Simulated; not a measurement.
## The self-interstitial Li_i (8-fold void) in LiF (Fm-3m) at charge 0

Wanted: the geometry of Li_i (8-fold void) at charge 0 in LiF (Fm-3m), and the states that it brings. We take a cell of 54 host atoms with 1 Li put in.

Program: an electronic-structure code. Level of theory: plane-wave PAW DFT, PBEsol and HSE06; relaxation and single points of a defect supercell. Results are calculated unless marked as measured.

### 1. The structure

The cell holds 55 atoms: 28 Li and 27 F. Its edges and angles: a = 8.499 Å, b = 8.499 Å, c = 8.499 Å, α = 60.0°, β = 60.0°, γ = 60.0°. It derives from LiF (space group Fm-3m). Nearest the centre at fractional (0.083, 0.750, 0.750): Li55 at 0.00 Å, Li17 at 1.73 Å, F54 at 1.73 Å, F16 at 1.73 Å, F12 at 1.73 Å, Li5 at 1.73 Å, Li13 at 1.73 Å, Li35 at 1.73 Å.

Coordinates:

```xyz
55
Lattice="0.0000 6.0099 6.0099 6.0099 0.0000 6.0099 6.0099 6.0099 0.0000" Properties=species:S:1:pos:R:3 pbc="T T T"
Li    0.0000    0.0000    0.0000
F     2.0033    2.0033    2.0033
Li    2.0033    2.0033    0.0000
F     4.0066    4.0066    2.0033
Li    4.0066    4.0066    0.0000
F     6.0099    6.0099    2.0033
Li    2.0033    0.0000    2.0033
F     4.0066    2.0033    4.0066
Li    4.0066    2.0033    2.0033
F     6.0099    4.0066    4.0066
Li    6.0099    4.0066    2.0033
F     8.0132    6.0099    4.0066
Li    4.0066    0.0000    4.0066
F     6.0099    2.0033    6.0099
Li    6.0099    2.0033    4.0066
F     8.0132    4.0066    6.0099
Li    8.0132    4.0066    4.0066
F    10.0165    6.0099    6.0099
Li    0.0000    2.0033    2.0033
F     2.0033    4.0066    4.0066
Li    2.0033    4.0066    2.0033
F     4.0066    6.0099    4.0066
Li    4.0066    6.0099    2.0033
F     6.0099    8.0132    4.0066
Li    2.0033    2.0033    4.0066
F     4.0066    4.0066    6.0099
Li    4.0066    4.0066    4.0066
F     6.0099    6.0099    6.0099
Li    6.0099    6.0099    4.0066
F     8.0132    8.0132    6.0099
Li    4.0066    2.0033    6.0099
F     6.0099    4.0066    8.0132
Li    6.0099    4.0066    6.0099
F     8.0132    6.0099    8.0132
Li    8.0132    6.0099    6.0099
F    10.0165    8.0132    8.0132
Li    0.0000    4.0066    4.0066
F     2.0033    6.0099    6.0099
Li    2.0033    6.0099    4.0066
F     4.0066    8.0132    6.0099
Li    4.0066    8.0132    4.0066
F     6.0099   10.0165    6.0099
Li    2.0033    4.0066    6.0099
F     4.0066    6.0099    8.0132
Li    4.0066    6.0099    6.0099
F     6.0099    8.0132    8.0132
Li    6.0099    8.0132    6.0099
F     8.0132   10.0165    8.0132
Li    4.0066    4.0066    8.0132
F     6.0099    6.0099   10.0165
Li    6.0099    6.0099    8.0132
F     8.0132    8.0132   10.0165
Li    8.0132    8.0132    8.0132
F    10.0165   10.0165   10.0165
Li    9.0148    5.0082    5.0082
```

Screening for the image-charge correction: ε∞ = 2.09, ε0 = 9.46, from a response run on this crystal (DFPT, PBEsol) at that run's own cell.

The cell's shortest repeat is 8.5 Å.

The total moment is held at 1 μB.

### 2. Relaxing the atoms, PBEsol

Random displacements of about 0.05 Å break the site symmetry at the start, so that the relaxation can reach a distorted minimum if there is one. Forces are taken at one point at (¼, ¼, ¼). The electron count is odd, so at least one spin is unpaired; this run locks the moment at 1 μB.

The input, q0_M1.relax/input.yaml:

```yaml
crystal:
  lattice:
    - [0.0, 2.00329385, 2.00329385]
    - [2.00329385, 0.0, 2.00329385]
    - [2.00329385, 2.00329385, 0.0]
  atoms:
    - { symbol: Li, position: [0.0, 0.0, 0.0] }
    - { symbol: F, position: [0.5, 0.5, 0.5] }
  supercell: [3, 3, 3]
  defects: [{ interstitial: { symbol: Li, position: [0.083333, 0.75, 0.75] } }]
basis:
  ecutwfc: 420
  xc_grid: 2
hamiltonian:
  xc: pbesol
  pseudopotentials: { kind: paw, paw: { folder: soft_1 }, xc_functional: pbe }
kpoints:
  mp_grid: { grid: [1, 1, 1], shift: [0.25, 0.25, 0.25] }
magnetization:
  spin_polarized: true
  initial_magnetization: 1
  spin_locking: { lock_magnetization: hard }
scf:
  occupations: { method: fixed }
  max_iter: 80
output:
  forces: true
  charged_corrections:
    epsilon: 2.09
    static_epsilon: 9.46
    defect_position: [0.083333, 0.75, 0.75]
relax:
  f_tol: 0.02
  max_steps: 60
  random_displacement: { amplitude: 0.05, seed: 2153 }
checkpoint:
  write: "../q0_M1.relax.run"
  compress: false
  write_wavefunctions: true
  write_every: 100000
```

On the command line:

```console
dft run input.yaml --threads 8 --pin off --max-ram 18841MiB --backend cpu --events-out ev --progress --plain --runs-dir out
```

Numbers of over 12 decimals in the logs are rounded to 6 here.

Log:

```text
[... repeated set-up lines and file paths are left out, and long positions are rounded to six places ...]
Engine: dft, aarch64-unknown-linux-gnu
Pseudopotentials: kind: paw
Pseudopotential: Li, paw, valence charge 3, recommended cutoff 420 eV (normal), soft_1/Li.paw
Pseudopotential: F, paw, valence charge 7, recommended cutoff 420 eV (normal), soft_1/F.paw
Functional definition: PBEsol
  exchange = pbesol_x
  correlation = pbesol_c
Crystal: 55 atoms, lattice volume = 434.138 Å³
Basis set: ecut = 420 eV, 8441 PW (Γ), exchange–correlation on 120×120×120 points (8 copies of the dense FFT grid, shifted against one another)
Bands: 192, of which v1, the nominal top of the filled ones, is band 137 counted from 1 (136 counted from 0)
Symmetry: 1 space group operations
k-points: 1
Non-local potential: Li, projectors of the file, l = 0: 3, l = 1: 2, l = 2: 1
Non-local potential: F, projectors of the file, l = 0: 2, l = 1: 2, l = 2: 1
PAW form: soft (Blöchl's): semilocal exchange-correlation on the pseudo side does not see the compensation charge
PAW frozen core: F, regenerated for the run's functional, and the local potential with it (the file was generated under x = pbe(κ = 0.804, μ = 0.219515), c = pbe(β = 0.066725))
PAW one-centre angular grid: Li, 110 points (default); XC on 64 Gauss nodes
PAW one-centre angular grid: F, 110 points (default); XC on 64 Gauss nodes
Initial density: superposition of atomic densities (chi_scale 0.1, normalization cell, long waves kept (reshape's long-wave potential 0.26 eV rms))
Starting moments: Σ|m| = 1 μB on 55 of 55 sites
Initial wavefunctions: pseudopotential atomic-orbital guess
Functional: x = pbesol(κ = 0.804, μ = 0.123457), c = pbesol(β = 0.046)
SCF iter   1: F=—  HF=-27371.854877 eV  |F-HF|=—  |Δ(HF+E_count)|=         —  Δρ=3.55e-2 (↑3.32e-2 ↓3.55e-2)  dr2=1.45e1  dr2_m=4.50e-2  M=1.000 μB ∫|m|=1.002 μB  β_m=0.30  ethr=3.10e-3  ⟨swp⟩=5.0  Hψ=1388  notcnv=0  defer=100
preconditioner: auto → Resta (q_TF=auto, 2.525 Å⁻¹)  ε∞=3.3  [insulator: Δε(μ)=0.650 eV  Ē_g=14.975 eV  n_scr=112 (ndim 8)  ℏωp=22.8 eV  f_vac=0.000  ε∞_Penn≈3.3]
spin=Collinear: Resta preconditioning applied to the charge; magnetization (m = ρ↑ − ρ↓) channel mixes plain (no charge-response kernel on spin).
SCF iter   2: F=—  HF=-27371.169403 eV  |F-HF|=—  |Δ(HF+E_count)|=   6.85e-1  Δρ=2.34e-2 (↑2.11e-2 ↓2.34e-2)  dr2=5.85e0  dr2_m=1.43e-2  M=1.000 μB ∫|m|=1.006 μB  β_m=0.53  ethr=3.10e-3  ⟨swp⟩=2.0  Hψ=409  notcnv=0  defer=102
SCF iter   3: F=—  HF=-27372.089293 eV  |F-HF|=—  |Δ(HF+E_count)|=   9.20e-1  Δρ=7.31e-3 (↑6.71e-3 ↓7.31e-3)  dr2=6.26e-1  dr2_m=1.44e-3  M=1.000 μB ∫|m|=1.021 μB  β_m=0.61  ethr=2.14e-3  ⟨swp⟩=2.5  Hψ=527  notcnv=0  defer=101
SCF iter   4: F=—  HF=-27372.128167 eV  |F-HF|=—  |Δ(HF+E_count)|=   3.89e-2  Δρ=1.26e-3 (↑1.26e-3 ↓1.23e-3)  dr2=1.58e-2  dr2_m=2.85e-4  M=1.000 μB ∫|m|=1.032 μB  β_m=0.78  ethr=2.29e-4  ⟨swp⟩=2.5  Hψ=516  notcnv=0  defer=106
SCF iter   5: F=—  HF=-27372.145303 eV  |F-HF|=—  |Δ(HF+E_count)|=   1.71e-2  Δρ=6.08e-4 (↑6.08e-4 ↓5.83e-4)  dr2=3.30e-3  dr2_m=1.08e-5  M=1.000 μB ∫|m|=1.033 μB  β_m=0.71  ethr=5.80e-6  ⟨swp⟩=2.5  Hψ=568  notcnv=0  defer=107
SCF iter   6: F=—  HF=-27372.145814 eV  |F-HF|=—  |Δ(HF+E_count)|=   5.12e-4  Δρ=1.23e-4 (↑1.23e-4 ↓1.23e-4)  dr2=1.29e-4  dr2_m=1.85e-6  M=1.000 μB ∫|m|=1.033 μB  β_m=0.73  ethr=1.21e-6  ⟨swp⟩=2.0  Hψ=556  notcnv=0  defer=107
SCF iter   7: F=—  HF=-27372.145921 eV  |F-HF|=—  |Δ(HF+E_count)|=   1.07e-4  Δρ=2.61e-5 (↑2.61e-5 ↓2.49e-5)  dr2=5.49e-6  dr2_m=3.39e-7  M=1.000 μB ∫|m|=1.034 μB  β_m=0.86  ethr=4.73e-8  ⟨swp⟩=2.0  Hψ=473  notcnv=0  defer=107
SCF iter   8: F=-27372.145933 eV  HF=-27372.145934 eV  |F-HF|=2.27e-7  |Δ(HF+E_count)|=   1.24e-5  Δρ=7.10e-6 (↑7.10e-6 ↓6.46e-6)  dr2=5.19e-7  dr2_m=8.72e-9  M=1.000 μB ∫|m|=1.034 μB  ethr=2.01e-9  ⟨swp⟩=3.0  Hψ=843  notcnv=0
SCF 1 converged in 8 iterations: F = -27372.145933 eV  dr2 = 5.19e-7
  greatest PAW one-centre occupation: 1.001 electrons in one spin orbital (limit 2), on the Li atom at site 54 (counted from 0), in its partial waves of l = 0
relax step   1: F+E_penalty+E_count = -27372.14593333 eV  Δ(F+E_penalty+E_count) = +0.000e0 eV  max|allowed force component| = 2.286e0 eV/Å  Δτ_max = 0.0000 Å  (8 SCF iters, dr2 threshold 1.00e-5 eV, accepted)
[... the SCF cycles and remarks between the steps are left out from here to the last step ...]
relax step   2: F+E_penalty+E_count = -27373.35210116 eV  Δ(F+E_penalty+E_count) = -1.206e0 eV  max|allowed force component| = 1.643e0 eV/Å  Δτ_max = 0.0954 Å  (5 SCF iters, dr2 threshold 1.00e-4 eV, accepted)
relax step   3: F+E_penalty+E_count = -27374.66653331 eV  Δ(F+E_penalty+E_count) = -1.314e0 eV  max|allowed force component| = 6.523e-1 eV/Å  Δτ_max = 0.2000 Å  (6 SCF iters, dr2 threshold 1.00e-4 eV, accepted)
relax step   4: F+E_penalty+E_count = -27374.96522742 eV  Δ(F+E_penalty+E_count) = -2.987e-1 eV  max|allowed force component| = 2.039e-2 eV/Å  Δτ_max = 0.1664 Å  (6 SCF iters, dr2 threshold 6.71e-5 eV, accepted)
relax step   5: F+E_penalty+E_count = -27374.96523055 eV  Δ(F+E_penalty+E_count) = -3.130e-6 eV  max|allowed force component| = 2.053e-2 eV/Å  Δτ_max = 0.0000 Å  (4 SCF iters, accepted)
SCF iter   1: F=—  HF=-27374.964807 eV  |F-HF|=—  |Δ(HF+E_count)|=         —  Δρ=4.99e-4 (↑4.59e-4 ↓4.99e-4)  dr2=1.19e-3  dr2_m=1.65e-5  M=1.000 μB ∫|m|=1.032 μB  β_m=0.30  ethr=1.00e-5  ⟨swp⟩=5.0  Hψ=679  notcnv=0  defer=107
SCF iter   2: F=—  HF=-27374.965105 eV  |F-HF|=—  |Δ(HF+E_count)|=   2.98e-4  Δρ=3.53e-4 (↑3.22e-4 ↓3.53e-4)  dr2=6.03e-4  dr2_m=8.28e-6  M=1.000 μB ∫|m|=1.032 μB  β_m=0.65  ethr=4.34e-7  ⟨swp⟩=1.0  Hψ=400  notcnv=0  defer=105
SCF iter   3: F=—  HF=-27374.965443 eV  |F-HF|=—  |Δ(HF+E_count)|=   3.39e-4  Δρ=5.76e-5 (↑5.41e-5 ↓5.76e-5)  dr2=3.79e-5  dr2_m=1.34e-7  M=1.000 μB ∫|m|=1.032 μB  β_m=0.59  ethr=2.21e-7  ⟨swp⟩=2.0  Hψ=507  notcnv=0  defer=95
SCF iter   4: F=—  HF=-27374.966019 eV  |F-HF|=—  |Δ(HF+E_count)|=   5.75e-4  Δρ=1.57e-5 (↑1.56e-5 ↓1.57e-5)  dr2=2.12e-6  dr2_m=5.87e-8  M=1.000 μB ∫|m|=1.032 μB  β_m=0.80  ethr=1.39e-8  ⟨swp⟩=2.0  Hψ=493  notcnv=0  defer=94
SCF iter   5: F=—  HF=-27374.966020 eV  |F-HF|=—  |Δ(HF+E_count)|=   6.88e-7  Δρ=3.38e-6 (↑2.85e-6 ↓3.38e-6)  dr2=1.15e-7  dr2_m=1.34e-9  M=1.000 μB ∫|m|=1.032 μB  β_m=0.82  ethr=7.76e-10  ⟨swp⟩=2.0  Hψ=553  notcnv=0  defer=94
SCF iter   6: F=-27374.966020 eV  HF=-27374.966020 eV  |F-HF|=2.83e-8  |Δ(HF+E_count)|=   2.33e-8  Δρ=2.05e-6 (↑2.05e-6 ↓1.93e-6)  dr2=3.85e-8  dr2_m=2.21e-10  M=1.000 μB ∫|m|=1.032 μB  ethr=3.66e-11  ⟨swp⟩=3.0  Hψ=828  notcnv=0
SCF 6 converged in 6 iterations: F = -27374.966020 eV  dr2 = 3.85e-8
relax step   6: F+E_penalty+E_count = -27374.96601966 eV  Δ(F+E_penalty+E_count) = -7.891e-4 eV  max|allowed force component| = 1.109e-2 eV/Å  Δτ_max = 0.0109 Å  (6 SCF iters, accepted)
NSCF: frozen V_eff on 1 k-points
the band table was solved once a step of the walk had ended and its energy, with any forces and stress, was formed, with the checks that follow a solve (1824 applications of the Hamiltonian). They found nothing against the state; [...]
SCF converged after 6 iterations
Stability checked in part: among states of this total moment the steps that led to this state did not find it unstable. No probe was made; neither looks for a lower state of another moment (fixed_total_moment; see scf.lower_state_search)
Magnetization: 1.0000 μB (137.0000 up, 136.0000 down)
Absolute magnetization: 1.0357 μB (∫|ρ↑−ρ↓|, with the PAW one-centre terms)
Spin contamination: 0.0005 ħ² per cell (⟨S²⟩ above its minimum at these occupations)
Per-site moments (μB) at R_I (Å): [(0.00544865, 0.818505), (0.00229654, 0.818792), (0.00582003, 0.818791), [... 52 left out ...]
Free energy (F): -27374.966020 eV
Harris-Foulkes:  -27374.966020 eV  (|F-HF|=2.83e-8)
Internal energy: -27374.966020 eV  (E = F + TS)
E sigma→0 (E₀):  -27374.966020 eV
Fermi energy:    10.171179 (↑ 10.171179, ↓ 1.074742) eV
--- Per-component energies (eV) ---
  E_band       = -3186.181026
  E_kinetic    = 5857.551057
  E_local      = -17550.391726  (includes V_loc(G=0)·N_el)
  E_nonlocal   = 1821.503582
  E_hartree    = 6063.933065
  E_xc         = -2331.424245
  E_vxc        = -3012.356940  (∫ρ·V_xc dr)
  E_paw        = -5988.025730  (= ΣΔE_a)
  E_vpaw       = -2430.370957  (= ΣTr[D̂ρ^β])
  E_aug_tail   = 0.026572  (compensation charges beyond the density's cutoff)
  E_ewald      = -15249.284546
  E_core_change = 1.145952  (= ΣΔE_core)
  E_smearing   = -0.000000  (= −TS)
  E_closure    = -0.000000  (closes the sum)
  Σ components = -27374.966020   (vs F -27374.966020, Δ=0.00e0)
--- Forces (eV/Å), atoms counted from 1 ---
  atom   1  Li    -0.00485944    -0.00052237    -0.00187809
  atom   2  F     -0.00806659    -0.00021984    -0.00097744
  [... 2 atoms left out ...]
  atom   5  Li    -0.00177919     0.00150784    -0.00011930
  [... 6 atoms left out ...]
  atom  12  F     -0.00261690     0.00183981    -0.00359556
  atom  13  Li    -0.00246068    -0.00024137     0.00006660
  [... 2 atoms left out ...]
  atom  16  F     -0.00025637    -0.00347098     0.00301529
  atom  17  Li    -0.00214842     0.00061293     0.00074532
  atom  18  F      0.00697226     0.00082931     0.00490379
  [... 16 atoms left out ...]
  atom  35  Li    -0.00135869    -0.00140670    -0.00287679
  [... 12 atoms left out ...]
  atom  48  F      0.00408996     0.00559925    -0.00670071
  [... 5 atoms left out ...]
  atom  54  F      0.00578302    -0.00432117    -0.00265477
  atom  55  Li    -0.00171472     0.00386962     0.00122866
  max |Σ_I F_I| component: 1.58e-5 eV/Å
--- Band table (eV) ---
  k-point 0 ↑: bands = ["-39.3849", "-39.2681", "-39.2620", "-39.2598", [... 184 left out ...] "18.3415", "18.3677", "18.8823", "19.2084"]
  k-point 0 ↓: bands = ["-39.3521", "-39.2360", "-39.2309", "-39.2290", [... 184 left out ...] "18.4713", "18.4757", "18.9981", "19.3368"]
--- Relaxed structure (6 steps of the walk, 6 accepted, 0 SCFs on fresh bases) ---
  F+E_penalty+E_count = -27374.96601966 eV   max|allowed force component| = 1.109e-2 eV/Å
  atoms:
    - { symbol: Li, position: [0.000331, 0.001500, 0.000925] }
    - { symbol: F, position: [0.166830, 0.166862, 0.166183] }
    [... 2 atoms left out ...]
    - { symbol: Li, position: [-0.018228, 0.055817, 0.647393] }
    [... 6 atoms left out ...]
    - { symbol: F, position: [0.168407, 0.497351, 0.833912] }
    - { symbol: Li, position: [-0.018071, 0.648090, 0.054919] }
    [... 2 atoms left out ...]
    - { symbol: F, position: [0.168441, 0.834463, 0.496534] }
    - { symbol: Li, position: [-0.018896, 0.647624, 0.646954] }
    - { symbol: F, position: [0.167889, 0.833534, 0.833215] }
    [... 16 atoms left out ...]
    - { symbol: Li, position: [0.389194, 0.648178, 0.647666] }
    [... 12 atoms left out ...]
    - { symbol: F, position: [0.831027, 0.497302, 0.832494] }
    [... 5 atoms left out ...]
    - { symbol: F, position: [0.830940, 0.834425, 0.833907] }
    - { symbol: Li, position: [0.083254, 0.749781, 0.748901] }
```

Run time: 17 s. Hardware: 8 threads of Arm Neoverse V2, shared host; peak memory 1.3 GiB; 2.1 min of CPU time.

Step by step:

```tsv
step	energy less that of the first step (eV)	largest force component (eV/Å)
1	0.0000	2.2860
2	-1.2062	1.6429
3	-2.5206	0.6523
4	-2.8193	0.0204
5	-2.8193	0.0205
6	-2.8201	0.0111
```

The atoms that moved most (Å, from the sites as typed, ahead of the random displacement, the mean shift of all atoms taken out):

```tsv
atom	dx	dy	dz	length
Li17	-0.229	-0.230	-0.230	0.398
Li5	0.224	-0.224	0.224	0.388
Li13	0.223	0.223	-0.222	0.386
Li35	-0.221	0.223	0.223	0.385
F52	-0.018	-0.032	-0.017	0.041
F48	-0.017	-0.017	-0.032	0.040
F10	-0.031	-0.018	-0.017	0.040
F4	0.018	-0.015	0.031	0.039
```

The largest force component ends at 0.0111 eV/Å, within the tolerance of 0.02 eV/Å. The energy fell by 2.82 eV, counted from the randomly displaced start.

Neighbours of Li55 at the end:

```tsv
atom	distance (Å)
F54	1.751
F16	1.751
F12	1.752
F18	1.754
Li35	2.123
Li13	2.124
Li5	2.124
Li17	2.125
```

(Part 1 of 3 ends here.)

[Logs are printed without paths, hosts, clocks, repeated set-up lines and the standing remarks that a program may print on its own settings, such as how far it seeks lower states.]

[Hosts, paths, dates, database ids (printed as entryN), source tags and the programs' standing remarks are cut or masked in the printed files.]

[A defect's name tells the site on which it was built; relaxed atoms can leave that site.]

[For some hosts the program warned that the k-mesh of the response run may be too coarse for force constants and the static dielectric constant; such warnings are not shown here.]
